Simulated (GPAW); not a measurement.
Reflectivity of InP (Fm-3m) at normal incidence (GPAW, LDA, RPA, without spin-orbit coupling, line width 0.1 eV (Lorentzian), carrier damping 0.1 eV):

| E (eV) | R (%) |
| --- | --- |
| 1.00 | 74.8 |
| 1.25 | 38.3 |
| 1.50 | 47.7 |
| 1.75 | 54.6 |
| 2.00 | 57.4 |
| 2.25 | 59.8 |
| 2.50 | 64.4 |
| 2.75 | 73.6 |
| 3.00 | 66.8 |
| 3.25 | 66.7 |
| 3.50 | 64.5 |
| 3.75 | 70.0 |
| 4.00 | 67.5 |
| 4.25 | 60.7 |
| 4.50 | 56.5 |
| 4.75 | 54.5 |
| 5.00 | 59.1 |

Problem. What colour would a polished face show in daylight?

Solution. Faintly blue: CIE x = 0.294, y = 0.307, luminous reflectivity 60 % under D65, from the mean over the axes.

Wall times in the study that this comes from, which may hold more runs than are used here (GPAW, LDA, InP, 2 atoms, cutoff 400 eV), all on 1 thread of Intel Xeon Platinum 8488C (Sapphire Rapids), shared host:

| run | k-mesh | local-field cutoff | wall time |
| --- | --- | --- | --- |
| SCF | 7×7×7 | – | 3.8 s |
| states at fixed density | 16×16×16 | – | 78 s |
| dielectric function | 16×16×16 | 50 eV | 13 s |
| states at fixed density | 8×8×8 | – | 16 s |

Each time is that of one step. Some steps read the files of earlier runs, which need not all be listed here.
